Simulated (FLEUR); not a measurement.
# EuAl2Si2: parallel and opposed starts

Aim: find out whether EuAl2Si2 carries moments, and which collinear order costs least.

Method: PBE with U = 6 eV on Eu f; all-electron FLAPW, Dirac cores, scalar-relativistic bands, in FLEUR MaX-R8.1.

**1. Starting point**

It takes space group P-3m1 (No. 164, trigonal). Conventional cell: a = 4.181 Å, b = 4.181 Å, c = 7.259 Å, α = 90.00°, β = 90.00°, γ = 120.00°. Nearest to Eu lie 6 Si at 3.07 Å. Nearest to Al lie 4 Si at 2.54 to 2.67 Å. Si has 4 Al at 2.54 to 2.67 Å and 3 Eu at 3.07 Å nearest. Farther neighbours are not listed.

Structure file:

```cif
data_structure
_symmetry_space_group_name_H-M 'P-3m1'
_symmetry_Int_Tables_number 164
_cell_length_a 4.1810
_cell_length_b 4.1810
_cell_length_c 7.2590
_cell_angle_alpha 90.000
_cell_angle_beta 90.000
_cell_angle_gamma 120.000
_cell_volume 109.89
loop_
_atom_site_label
_atom_site_type_symbol
_atom_site_symmetry_multiplicity
_atom_site_Wyckoff_symbol
_atom_site_fract_x
_atom_site_fract_y
_atom_site_fract_z
_atom_site_occupancy
Eu1 Eu 1 a 0.00000 0.00000 0.00000 1
Al1 Al 2 d 0.33333 0.66667 0.62980 1
Si1 Si 2 d 0.33333 0.66667 0.26170 1
```

**2. Start 1: ferro +**

The parallel start is the test of whether parallel moments hold. A Hubbard U acts on the open shell, since semilocal functionals spread its electrons too much.

The file n_mmp_mat seeds the f occupations with whole cubic orbitals by Hund's first rule, so that the U acts from the first pass. inpgen writes inp.xml from crystal.txt; cutoffs, mixing, functional, smearing and local orbitals are then set in the file. The k list default-1 (kpts.xml, not shown) is a Γ-centred 12×12×6 mesh; where the ranks do not divide the number of points, some are split in two of half the weight.

Input file inp.xml:

```
<?xml version="1.0" encoding="UTF-8" standalone="no"?>
<fleurInput fleurInputVersion="0.39">
   <comment>
      EuAl2Si2
   </comment>
   <calculationSetup>
      <cutoffs Kmax="3.6" Gmax="10.8" GmaxXC="10.8" numbands="0"/>
      <scfLoop itmax="120" minDistance="0.0001" maxIterBroyd="15" imix="Anderson" alpha="0.05" precondParam="0.0" spinf="2.0" sdNocoIR="T"/>
      <coreElectrons ctail="T" frcor="F" kcrel="0" coretail_lmax="0"/>
      <xcFunctional name="pbe" relativisticCorrections="F"/>
      <magnetism jspins="2"/>
      <soc l_soc="F" theta="0.0" phi="0.0" spav="F"/>
      <expertModes spex="0" secvar="F"/>
      <geometryOptimization l_f="F" forcealpha="1.0" forcemix="BFGS" epsdisp="0.00001" epsforce="0.00001"/>
      <ldaU l_linMix="F" mixParam="0.05" spinf="1.0"/>
   </calculationSetup>
   <cell>
      <bzIntegration valenceElectrons="31.0" mode="hist" fermiSmearingEnergy="0.00367493">
         <kPointListSelection listName="default-1"/>
         <xi:include xmlns:xi="http://www.w3.org/2001/XInclude" href="kpts.xml"> </xi:include>
      </bzIntegration>
      <xi:include xmlns:xi="http://www.w3.org/2001/XInclude" href="sym.xml"> </xi:include>
      <bulkLattice scale="1.0">
         <bravaisMatrix>
            <row-1>    7.9009449269337022     0.0000000000000000     0.0000000000000000</row-1>
            <row-2>   -3.9504724634763000     6.8424190206186664     0.0000000000000000</row-2>
            <row-3>    0.0000000000000000     0.0000000000000000    13.7175219384713998</row-3>
         </bravaisMatrix>
      </bulkLattice>
   </cell>
   <atomSpecies>
      <species name="Europium (7.001" element="Eu" atomicNumber="63">
         <mtSphere radius="2.8" gridPoints="925" logIncrement="0.014"/>
         <atomicCutoffs lmax="10" lnonsphr="8"/>
         <electronConfig flipSpins="F">
            <coreConfig>(1s1/2) (2s1/2) (2p1/2) (2p3/2) (3s1/2) (3p1/2) (3p3/2) (4s1/2) (3d3/2) (3d5/2) (4p1/2) (4p3/2) (4d3/2) (4d5/2)</coreConfig>
            <valenceConfig>(5s1/2) (5p1/2) (5p3/2) (6s1/2) (4f5/2) (4f7/2)</valenceConfig>
            <stateOccupation state="(4f5/2)" spinUp="3.0" spinDown="0.0"/>
            <stateOccupation state="(4f7/2)" spinUp="4.0" spinDown="0.0"/>
         </electronConfig>
         <energyParameters s="6" p="6" d="5" f="4"/>
         <ldaU l="3" U="6.0" J="0.0" l_amf="F"/>
         <lo type="SCLO" l="0" n="5" eDeriv="0"/>
         <lo type="SCLO" l="1" n="5" eDeriv="0"/>
      </species>
      <species name="Aluminum (Al)" element="Al" atomicNumber="13">
         <mtSphere radius="2.34" gridPoints="773" logIncrement="0.015"/>
         <atomicCutoffs lmax="8" lnonsphr="6"/>
         <electronConfig flipSpins="F">
            <coreConfig>(1s1/2) (2s1/2) (2p1/2) (2p3/2)</coreConfig>
            <valenceConfig>(3s1/2) (3p1/2) (3p3/2)</valenceConfig>
            <stateOccupation state="(3p1/2)" spinUp="0.166667" spinDown="0.166667"/>
            <stateOccupation state="(3p3/2)" spinUp="0.333333" spinDown="0.333333"/>
         </electronConfig>
         <energyParameters s="3" p="3" d="3" f="4"/>
      </species>
      <species name="Silicon (Si)" element="Si" atomicNumber="14">
         <mtSphere radius="2.34" gridPoints="773" logIncrement="0.015"/>
         <atomicCutoffs lmax="8" lnonsphr="6"/>
         <electronConfig flipSpins="F">
            <coreConfig>(1s1/2) (2s1/2) (2p1/2) (2p3/2)</coreConfig>
            <valenceConfig>(3s1/2) (3p1/2) (3p3/2)</valenceConfig>
            <stateOccupation state="(3p1/2)" spinUp="0.333333" spinDown="0.333333"/>
            <stateOccupation state="(3p3/2)" spinUp="0.666667" spinDown="0.666667"/>
         </electronConfig>
         <energyParameters s="3" p="3" d="3" f="4"/>
      </species>
   </atomSpecies>
   <atomGroups>
      <atomGroup species="Europium (7.001">
         <relPos label="                   1">.0000000000 .0000000000 .0000000000</relPos>
         <force calculate="T" relaxXYZ="TTT"/>
      </atomGroup>
      <atomGroup species="Aluminum (Al)">
         <relPos label="                   2">1.000/3.000 -1.000/3.000 -.3702000000</relPos>
         <relPos label="                   3">-1.000/3.000 1.000/3.000 .3702000000</relPos>
         <force calculate="T" relaxXYZ="TTT"/>
      </atomGroup>
      <atomGroup species="Silicon (Si)">
         <relPos label="                   4">1.000/3.000 -1.000/3.000 .2617000000</relPos>
         <relPos label="                   5">-1.000/3.000 1.000/3.000 -.2617000000</relPos>
         <force calculate="T" relaxXYZ="TTT"/>
      </atomGroup>
   </atomGroups>
   <output dos="F" band="F" slice="F">
      <bandDOS minEnergy="-.5*Htr" maxEnergy="0.5*Htr" sigma="0.015" storeEVData="T"/>
      <plotting iplot="0" polar="F">
         <plot TwoD="T" vec1="  1.0  0.0  0.0" vec2="  0.0  1.0  0.0" vec3="  0.0  0.0  1.0" zero="  0.0  0.0  0.0" file="plot"/>
      </plotting>
      <moessbauerParams electricFieldGradient="F" isomerShift="F" coreHyperfine="F" valenceHyperfine="F"/>
   </output>
</fleurInput>
```

Input file crystal.txt:

```
EuAl2Si2
&input film=F cartesian=F /
4.18099999999  0.00000000000  0.00000000000
-2.09050000000  3.62085221321  0.00000000000
0.00000000000  0.00000000000  7.25900000000
1.8897261246
1.0 1.0 1.0

5
63 0.00000000000  0.00000000000  0.00000000000 : 7.001
13 0.33333333333  0.66666666667  0.62980000000
13 0.66666666667  0.33333333333  0.37020000000
14 0.33333333333  0.66666666667  0.26170000000
14 0.66666666667  0.33333333333  0.73830000000

&kpt div1=12 div2=12 div3=6 gamma=T /
```

On the command line:

```console
$ OMP_NUM_THREADS=1 inpgen -f crystal.txt > inpgen.log  # inp.xml is then edited as shown
$ OMP_NUM_THREADS=1 mpirun -n 8 fleur_MPI > fleur.log
```

Log:

```text
Welcome to FLEUR        (www.flapw.de)
      MaX-Release 8.1          (www.max-centre.eu)

 ========== k-point set info ==========
 Selected k-point list: default-1
 k-point list type: mesh
 0 x 0 x 0
 Number of k points: 104

 ------------Calculation Setup---------------------------
 Number of MPI-tasks      :            8
 Number of PE/node        :            8
 Number of OMP-threads    :            1
 k-points in parallel     :            8
 pe's per k-point         :            1
 No of k-point loops      :           13
 Eigenvalue solver        :       lapack
 Number of basis functions:          636
 Approximate size of matrices (H+S) per k-point:         0.006 GB
 --------------------------------------------------------
 Iteration:     1   Distance:       7.02020652 me/bohr^3
 Iteration:     2   Distance:       5.86601191 me/bohr^3
 Iteration:     3   Distance:       4.47737536 me/bohr^3
 Iteration:     4   Distance:       2.96894499 me/bohr^3
 Iteration:     5   Distance:       1.56507011 me/bohr^3
 Iteration:     6   Distance:       1.34647510 me/bohr^3
 Iteration:     7   Distance:       0.33202754 me/bohr^3
 Iteration:     8   Distance:       0.27914545 me/bohr^3
 Iteration:     9   Distance:       0.13874414 me/bohr^3
 Iteration:    10   Distance:       0.02384031 me/bohr^3
 Iteration:    11   Distance:       0.02302104 me/bohr^3
 Iteration:    12   Distance:       0.00680533 me/bohr^3
 Iteration:    13   Distance:       0.00626256 me/bohr^3
 Iteration:    14   Distance:       0.00151174 me/bohr^3
 Iteration:    15   Distance:       0.00035670 me/bohr^3
 Iteration:    16   Distance:       0.00030937 me/bohr^3
 Iteration:    17   Distance:       0.00020218 me/bohr^3
 Iteration:    18   Distance:       0.00007443 me/bohr^3

 ********************************************************************
 Run finished successfully
 Stop message:
   all done
 ********************************************************************

--- out.xml (last complete iteration) ---
<iteration numberForCurrentRun="   18" overallNumber="   18">
         [... left out ...]
         <bandgap value="0.0117580555" units="eV"/>
         <sumValenceSingleParticleEnergies value="-2.1569754458" units="Htr"/>
         <FermiEnergy value="0.2385263273" units="Htr"/>
         <valenceDensity>
            <mtCharges spin="1">
               <mtCharge atomType="1" total="11.0784248" s="1.0499369" p="2.9351034" d="0.2412668" f="6.8504766"/>
               <mtCharge atomType="2" total="0.7160123" s="0.3230664" p="0.3365262" d="0.0512504" f="0.0043488"/>
               <mtCharge atomType="3" total="1.3002019" s="0.5358749" p="0.7323152" d="0.0293341" f="0.0021790"/>
            </mtCharges>
            <mtCharges spin="2">
               <mtCharge atomType="1" total="4.1409254" s="1.0404149" p="2.9032470" d="0.1805104" f="0.0150917"/>
               <mtCharge atomType="2" total="0.7272330" s="0.3259966" p="0.3440967" d="0.0518137" f="0.0044762"/>
               <mtCharge atomType="3" total="1.3247377" s="0.5440269" p="0.7522423" d="0.0261415" f="0.0019074"/>
            </mtCharges>
            <spinDependentCharge spin="1" total="19.0079593" interstitial="3.8971062" mtSpheres="15.1108531"/>
            <spinDependentCharge spin="2" total="11.9920407" interstitial="3.7471740" mtSpheres="8.2448667"/>
            <totalCharge value="31.0000000000"/>
         </valenceDensity>
         [... left out ...]
         <allElectronCharges>
            <spinDependentCharge spin="1" total="62.0079592" interstitial="3.9006641" mtSpheres="58.1072951"/>
            <spinDependentCharge spin="2" total="54.9920407" interstitial="3.7507383" mtSpheres="51.2413024"/>
            <totalCharge value="116.9999999332"/>
         </allElectronCharges>
         <magneticMomentsInMTSpheres units="muBohr">
            <globalMagMoment atomType="1" vec="0.00000   0.00000   6.93750"/>
            <localMagMoment atomType="1" vec="0.00000   0.00000   6.93750"/>
            <globalMagMoment atomType="2" vec="0.00000   0.00000  -0.01122"/>
            <localMagMoment atomType="2" vec="0.00000   0.00000  -0.01122"/>
            <globalMagMoment atomType="3" vec="0.00000   0.00000  -0.02454"/>
            <localMagMoment atomType="3" vec="0.00000   0.00000  -0.02454"/>
         </magneticMomentsInMTSpheres>
         <moessbauerParams unitsHFF="kG" unitsIS="e/bohr^3" unitsEFG="Htr/bohr^2">
         </moessbauerParams>
         <totalEnergy value="   -11918.2471766144" units="Htr">
            <sumOfEigenvalues value="    -7251.4761182384">
               <coreElectrons value="-7249.3191427926"/>
               <valenceElectrons value="-2.1569754458"/>
            </sumOfEigenvalues>
            <densityCoulombPotentialIntegral value="-19699.8265934668"/>
            <densityEffectivePotentialIntegral value="-20120.4063184627"/>
            <chargeDenXCDenIntegral value="-322.7523548486"/>
            <FockExchangeEnergyValence value="0.0000000000"/>
            <FockExchangeEnergyCore value="0.0000000000"/>
            <atomTypeDependentContributions atomType="1">
               <electronNucleiInteractionDifferentMTs value="13304.8719679442"/>
               <MadelungTerm value="-26.1862682781"/>
            </atomTypeDependentContributions>
            <atomTypeDependentContributions atomType="2">
               <electronNucleiInteractionDifferentMTs value="574.8163062641"/>
               <MadelungTerm value="-10.8749621781"/>
            </atomTypeDependentContributions>
            <atomTypeDependentContributions atomType="3">
               <electronNucleiInteractionDifferentMTs value="687.5788858110"/>
               <MadelungTerm value="-10.9224638600"/>
            </atomTypeDependentContributions>
            <dftUCorrection value="-0.7391290788"/>
            <tkbTimesEntropy value="0.0008251508"/>
            <freeEnergy value="-11918.2480017652"/>
            <extrapolationTo0K value="-11918.2475891898"/>
         </totalEnergy>
         <ldaUDensityMatrix>
            <densityMatrixFor spin="1" atomType="1" uIndex="1" l="3" U="6.00000000" J="0.00000000">
               (+0.98003,+0.00000) (+0.00000,+0.00000) (+0.00000,+0.00000) (+0.00000,-0.00112) (+0.00000,+0.00000) (+0.00000,+0.00000) (-0.00098,+0.00000)
               (+0.00000,+0.00000) (+0.97783,+0.00000) (+0.00000,+0.00000) (+0.00000,+0.00000) (+0.00000,-0.00273) (+0.00000,+0.00000) (+0.00000,+0.00000)
               (+0.00000,+0.00000) (+0.00000,+0.00000) (+0.97715,+0.00000) (+0.00000,+0.00000) (+0.00000,+0.00000) (+0.00000,+0.00273) (+0.00000,+0.00000)
               (+0.00000,+0.00112) (+0.00000,+0.00000) (+0.00000,+0.00000) (+0.98046,+0.00000) (+0.00000,+0.00000) (+0.00000,+0.00000) (+0.00000,+0.00112)
               (+0.00000,+0.00000) (+0.00000,+0.00273) (+0.00000,+0.00000) (+0.00000,+0.00000) (+0.97715,+0.00000) (+0.00000,+0.00000) (+0.00000,+0.00000)
               (+0.00000,+0.00000) (+0.00000,+0.00000) (+0.00000,-0.00273) (+0.00000,+0.00000) (+0.00000,+0.00000) (+0.97783,+0.00000) (+0.00000,+0.00000)
               (-0.00098,+0.00000) (+0.00000,+0.00000) (+0.00000,+0.00000) (+0.00000,-0.00112) (+0.00000,+0.00000) (+0.00000,+0.00000) (+0.98003,+0.00000)
            </densityMatrixFor>
            <densityMatrixFor spin="2" atomType="1" uIndex="1" l="3" U="6.00000000" J="0.00000000">
               (+0.00135,+0.00000) (+0.00000,+0.00000) (+0.00000,+0.00000) (+0.00000,+0.00097) (+0.00000,+0.00000) (+0.00000,+0.00000) (+0.00034,+0.00000)
               (+0.00000,+0.00000) (+0.00360,+0.00000) (+0.00000,+0.00000) (+0.00000,+0.00000) (+0.00000,+0.00046) (+0.00000,+0.00000) (+0.00000,+0.00000)
               (+0.00000,+0.00000) (+0.00000,+0.00000) (+0.00177,+0.00000) (+0.00000,+0.00000) (+0.00000,+0.00000) (+0.00000,-0.00046) (+0.00000,+0.00000)
               (+0.00000,-0.00097) (+0.00000,+0.00000) (+0.00000,+0.00000) (+0.00166,+0.00000) (+0.00000,+0.00000) (+0.00000,+0.00000) (+0.00000,-0.00097)
               (+0.00000,+0.00000) (+0.00000,-0.00046) (+0.00000,+0.00000) (+0.00000,+0.00000) (+0.00177,+0.00000) (+0.00000,+0.00000) (+0.00000,+0.00000)
               (+0.00000,+0.00000) (+0.00000,+0.00000) (+0.00000,+0.00046) (+0.00000,+0.00000) (+0.00000,+0.00000) (+0.00360,+0.00000) (+0.00000,+0.00000)
               (+0.00034,+0.00000) (+0.00000,+0.00000) (+0.00000,+0.00000) (+0.00000,+0.00097) (+0.00000,+0.00000) (+0.00000,+0.00000) (+0.00135,+0.00000)
            </densityMatrixFor>
         </ldaUDensityMatrix>
         <ldaUDensityMatrixConvergence>
            <distance spin="1" distance="0.000001"/>
            <distance spin="2" distance="0.000000"/>
         </ldaUDensityMatrixConvergence>
         <densityConvergence units="me/bohr^3">
            <chargeDensity spin="1" distance="0.0000519685"/>
            <chargeDensity spin="2" distance="0.0000463109"/>
            <overallChargeDensity distance="0.0000644291"/>
            <spinDensity distance="0.0000744295"/>
         </densityConvergence>
      </iteration>
```

It took 66 s on 8 MPI ranks of Arm Neoverse V2, shared host; peak memory 0.65 GiB; 8.8 min of CPU time.

Spin moment in the muffin-tin sphere by atom:

| atom | spin moment in the muffin-tin sphere (μB) |
| --- | --- |
| Eu1 | 6.94 |
| Al2 | -0.01 |
| Al3 | -0.01 |
| Si4 | -0.02 |
| Si5 | -0.02 |

Numbers from this step:

```yaml
free_energy: -324312.0498 eV
program_s_band_gap_on_this_mesh_in_a_metal_only_a_level_spacing: 0.01176 eV
magnetization: 7.016 μB
final_state: ferromagnetic
```

After 18 cycles the largest moment stands at 6.94 μB.

(Part 1 of 3 ends here.)

[Logs and program files are shortened in this print: banners, set-up blocks, solver, clock and traceback lines can be left out without a mark of their own.]

[Logs are printed without paths, hosts, clocks, repeated set-up lines and the standing remarks that a program may print on its own settings, such as how far it seeks lower states.]

[Hosts, paths, dates, database ids (printed as entryN), source tags and the programs' standing remarks are cut or masked in the printed files.]

[Where a cell is said to come from a database of computed structures, the database is the Materials Project.]
